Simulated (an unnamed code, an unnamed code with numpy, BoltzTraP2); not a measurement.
# Band extrema and thermoelectric coefficients of BAs, part 3 of 3

How do electrons and holes move in BAs? Find the band edges, their curvature and the transport coefficients against doping.

unnamed code; DFT LDA, scalar-relativistic, plane waves, PAW.

So far, gap on the ground-state mesh (eV): step 2 (a first look on a coarse mesh) 1.23; step 3 (k-mesh 10×10×10, smearing width 0.02 eV) 1.13; step 7 (k-mesh 10×10×10, smearing width 0.01 eV, other band count) 1.13.

## (9) BoltzTraP2 (continued)

Resolved: 1.6 or more steps of the interpolation mesh to the thermal or Fermi wavevector, and some 400 points in the thermal shell; interpolated between the rows of .condtens and .halltens to the stated doping; x, y and z agree. Transport, by row:

```
T (K)  doping (cm^-3, + holes)  mu - E_VBM (eV)  S x (uV/K)  sigma/tau x (1/(Ω m s))  kappa_e/tau x (W/(m K s))  R_H xyz, B along z (cm³/C)  resolved by the mesh
  300                 -1.00e21            1.393       -43.3                  7.47e19                    5.38e14                    -0.00455                    no
  300                 -3.00e20            1.252       -79.2                  2.60e19                    1.64e14                     -0.0172                    no
  300                 -1.00e20            1.183      -148.5                  8.81e18                    5.34e13                     -0.0541                    no
  300                 -3.00e19            1.135      -236.6                  2.67e18                    1.56e13                      -0.181                    no
  300                 -1.00e19            1.101      -326.4                  9.01e17                    5.09e12                      -0.537                    no
  300                 -1.00e18             1.04      -522.9                  9.06e16                    5.01e11                       -5.35                    no
  300                  1.00e18           0.0766       500.3                  1.02e17                    6.16e11                        5.36                    no
  300                  1.00e19           0.0133       305.4                  1.04e18                    6.23e12                       0.521                    no
  300                  3.00e19           -0.022       220.3                  3.13e18                    1.81e13                       0.168                    no
  300                  1.00e20          -0.0716       131.5                  1.02e19                    5.70e13                      0.0494                    no
  300                  3.00e20          -0.1502        69.9                  2.85e19                    1.80e14                      0.0145                    no
  300                  1.00e21          -0.3324        28.4                  8.35e19                    5.95e14                     0.00409                    no
  550                 -1.00e21            1.384       -76.6                  7.41e19                    9.50e14                    -0.00446                   yes
  550                 -3.00e20            1.237      -135.1                  2.47e19                    2.80e14                      -0.017                    no
  550                 -1.00e20            1.153        -215                  8.52e18                    8.92e13                     -0.0524                   yes
  550                 -3.00e19            1.084      -312.8                  2.58e18                    2.63e13                      -0.176                   yes
  550                 -1.00e19            1.029      -405.6                  8.65e17                    8.71e12                      -0.529                   yes
  550                 -1.00e18           0.9179      -603.1                  8.66e16                    8.67e11                       -5.29                   yes
  550                  1.00e18           0.1927       579.4                  9.92e16                    9.39e11                        4.99                   yes
  550                  1.00e19           0.0815       382.1                  9.91e17                    9.41e12                       0.497                   yes
  550                  3.00e19            0.025       289.5                  2.96e18                    2.83e13                       0.165                   yes
  550                  1.00e20          -0.0469       192.1                  9.67e18                    9.58e13                      0.0486                   yes
  550                  3.00e20            -0.14       112.5                  2.76e19                    3.04e14                      0.0158                    no
  550                  1.00e21          -0.3269        55.9                  8.24e19                    1.04e15                     0.00455                   yes
  800                 -1.00e21             1.37      -108.1                  7.33e19                    1.32e15                    -0.00434                   yes
  800                 -3.00e20            1.211      -179.6                  2.38e19                    3.90e14                     -0.0164                    no
  800                 -1.00e20             1.11      -263.8                  8.16e18                    1.27e14                     -0.0505                   yes
  800                 -3.00e19            1.018      -363.7                  2.47e18                    3.76e13                       -0.17                   yes
  800                 -1.00e19           0.9392      -457.2                  8.27e17                    1.25e13                      -0.511                   yes
  800                 -1.00e18           0.7793        -652                  8.30e16                    1.60e12                       -5.08                   yes
  800                  1.00e18           0.3247         623                  9.50e16                    1.59e12                        4.86                   yes
  800                  1.00e19           0.1644       427.4                  9.46e17                    1.30e13                       0.488                   yes
  800                  3.00e19            0.085       333.9                  2.83e18                    3.91e13                       0.162                   yes
  800                  1.00e20          -0.0106       233.9                  9.29e18                    1.32e14                      0.0482                   yes
  800                  3.00e20          -0.1216       149.5                  2.68e19                    4.14e14                      0.0158                    no
  800                  1.00e21          -0.3178        79.6                  8.13e19                    1.42e15                     0.00464                   yes
```

## (10) Transport again, with the gap or the interpolation changed, star functions 2526, stars per point 5

A gap that is too small overstates the minority carriers when hot, so the conduction bands are shifted up rigidly.

This step: DFT LDA, scalar-relativistic, plane waves, PAW (unnamed code with numpy post-processing).

This step gave:

| Quantity | Value |
| --- | --- |
| gap used | 1.827 eV |

Mean of the diagonal. The Seebeck coefficient by n-type doping:

```
n-type doping (cm^-3)  300 K (μV/K)  600 K (μV/K)  900 K (μV/K)
               1.0e17          -724          -813          -870
               1.0e18          -525          -615          -672
               3.0e18          -431          -520          -578
               1.0e19          -328          -417          -474
               3.0e19          -237          -324          -380
               1.0e20          -146          -225          -280
               3.0e20           -81          -145          -195
               1.0e21         -40.6         -82.3          -120
```

Mean of the diagonal. Table of Seebeck coefficient by p-type doping:

```
p-type doping (cm^-3)  300 K (μV/K)  600 K (μV/K)  900 K (μV/K)
               1.0e17           700           790           839
               1.0e18           502           592           641
               3.0e18           409           497           546
               1.0e19           309           394           443
               3.0e19           223           301           349
               1.0e20           135           202           248
               3.0e20          65.7           121           162
               1.0e21          30.9          60.6          88.4
```

Settings: bands on 24×24×24 points, 2526 star functions (5 a point), sums on 120×120×120; conduction bands shifted by 0.70 eV, to a gap of 1.83 eV (a typed value near the measured gaps).

For p-type 1e18 cm⁻³ at 900 K the Seebeck coefficient goes from 622 to 641 µV/K.

## (11) Transport again, with the gap or the interpolation changed, star functions 558, stars per point 1

Another number of star functions tests whether the interpolation has settled.

Numbers from this step:

```
hole density-of-states mass at 300 K     : 0.834 m_e, all valleys
electron density-of-states mass at 300 K : 1.18 m_e, all valleys; rough where light
gap used                                 : 1.129 eV
```

The hot, lightly doped rows show conduction by both carriers. Its onset is set by the gap, which a semilocal level does not get right.

Settings: bands on 24×24×24 points, 558 star functions (1 a point), sums on 81×81×81; no shift of the gap.

For p-type 1e18 cm⁻³ at 900 K the Seebeck coefficient goes from 622 to 622 µV/K.

## (12) What came out

```
gap                                                      : 1.129 eV, indirect
valence-band maximum                                     : Γ
conduction-band minimum                                  : Γ–X at 0.80
electron masses (mₑ)                                     : 0.214, 0.214, 1.11
electron valleys                                         : 6
hole masses along [100], from the top branch down (mₑ)   : 0.233, 0.233, 0.225
hole masses along [111], from the top branch down (mₑ)   : 0.562, 0.562, 0.106
Seebeck coefficient at 300 K, n-type 1e19 cm⁻³ (x, y, z) : -328, -328, -328 µV/K
Seebeck coefficient at 300 K, p-type 1e19 cm⁻³ (x, y, z) : 309, 309, 309 µV/K
```

**Reading.** BAs has an indirect gap of 1.13 eV at this level, from Γ to Γ–X at 0.80, with conductivity masses of 0.29 mₑ (from the curvature) for electrons and 0.28 mₑ (thermal average) for holes. The conduction valley is strongly anisotropic: its heaviest mass is 5.2 times its lightest. The valence top is 3-fold degenerate, so holes have several branches whose masses depend on direction. Spin–orbit coupling, left out here, would split a branch off, which lowers the hole density of states and the p-type Seebeck coefficient. At 1e20 cm⁻³ and 300 K the power factor over τ is about equal for electrons and holes. At low doping and high temperature, carriers excited across this gap cut the Seebeck coefficient and raise the Lorenz number. Between 1e17 and 1e18 cm⁻³ the Seebeck coefficient of holes falls by 198 µV/K, the (k/e) ln 10 = 198 µV/K a decade of a non-degenerate gas. Semilocal functionals usually give gaps that are too small, and light masses that are too light along with them. Spin–orbit coupling is left out, which can shift and split bands of the heavier elements. The cell is held at the given size, where this functional leaves a pressure of -3.9 GPa; gaps, masses and elastic constants belong to that cell.

Comparison with the measured values:

```
                 quantity  measured              LDA
band gap (least gap) (eV)      1.82  1.13 (-0.69 eV)
```

Measured values from arxiv:1911.11281 (2019).

Verdict: The band gap is off by -0.69 eV: a clear miss. Local and semilocal functionals usually give gaps below the measured ones. An optical gap can lie under the band gap by the exciton's binding. Zero-point and thermal motion shift the measured gap.

Wall times in the study that this comes from, which may hold more runs than are used here (LDA, BAs, 2 atoms), all on 4 threads of Arm Neoverse V1, shared host:

| program | run | k-mesh | cutoff | dense mesh | wall time |
| --- | --- | --- | --- | --- | --- |
| unnamed code | SCF | 10×10×10 | 420 eV | – | 0.74 s |
| unnamed code | SCF, dense-mesh levels and bands, from a saved state | 10×10×10 | 420 eV | 24×24×24 | 3.5 s |
| BoltzTraP2 | BoltzTraP2 interpolation and integration | – | – | 24×24×24 | 9.4 s |

[Launcher and loader lines and one remark on files are left out of these logs.]

[Logs are printed without paths, hosts, clocks, repeated set-up lines and the standing remarks that a program may print on its own settings, such as how far it seeks lower states.]

[Hosts, paths, dates, database ids (printed as entryN), source tags and the programs' standing remarks are cut or masked in the printed files.]
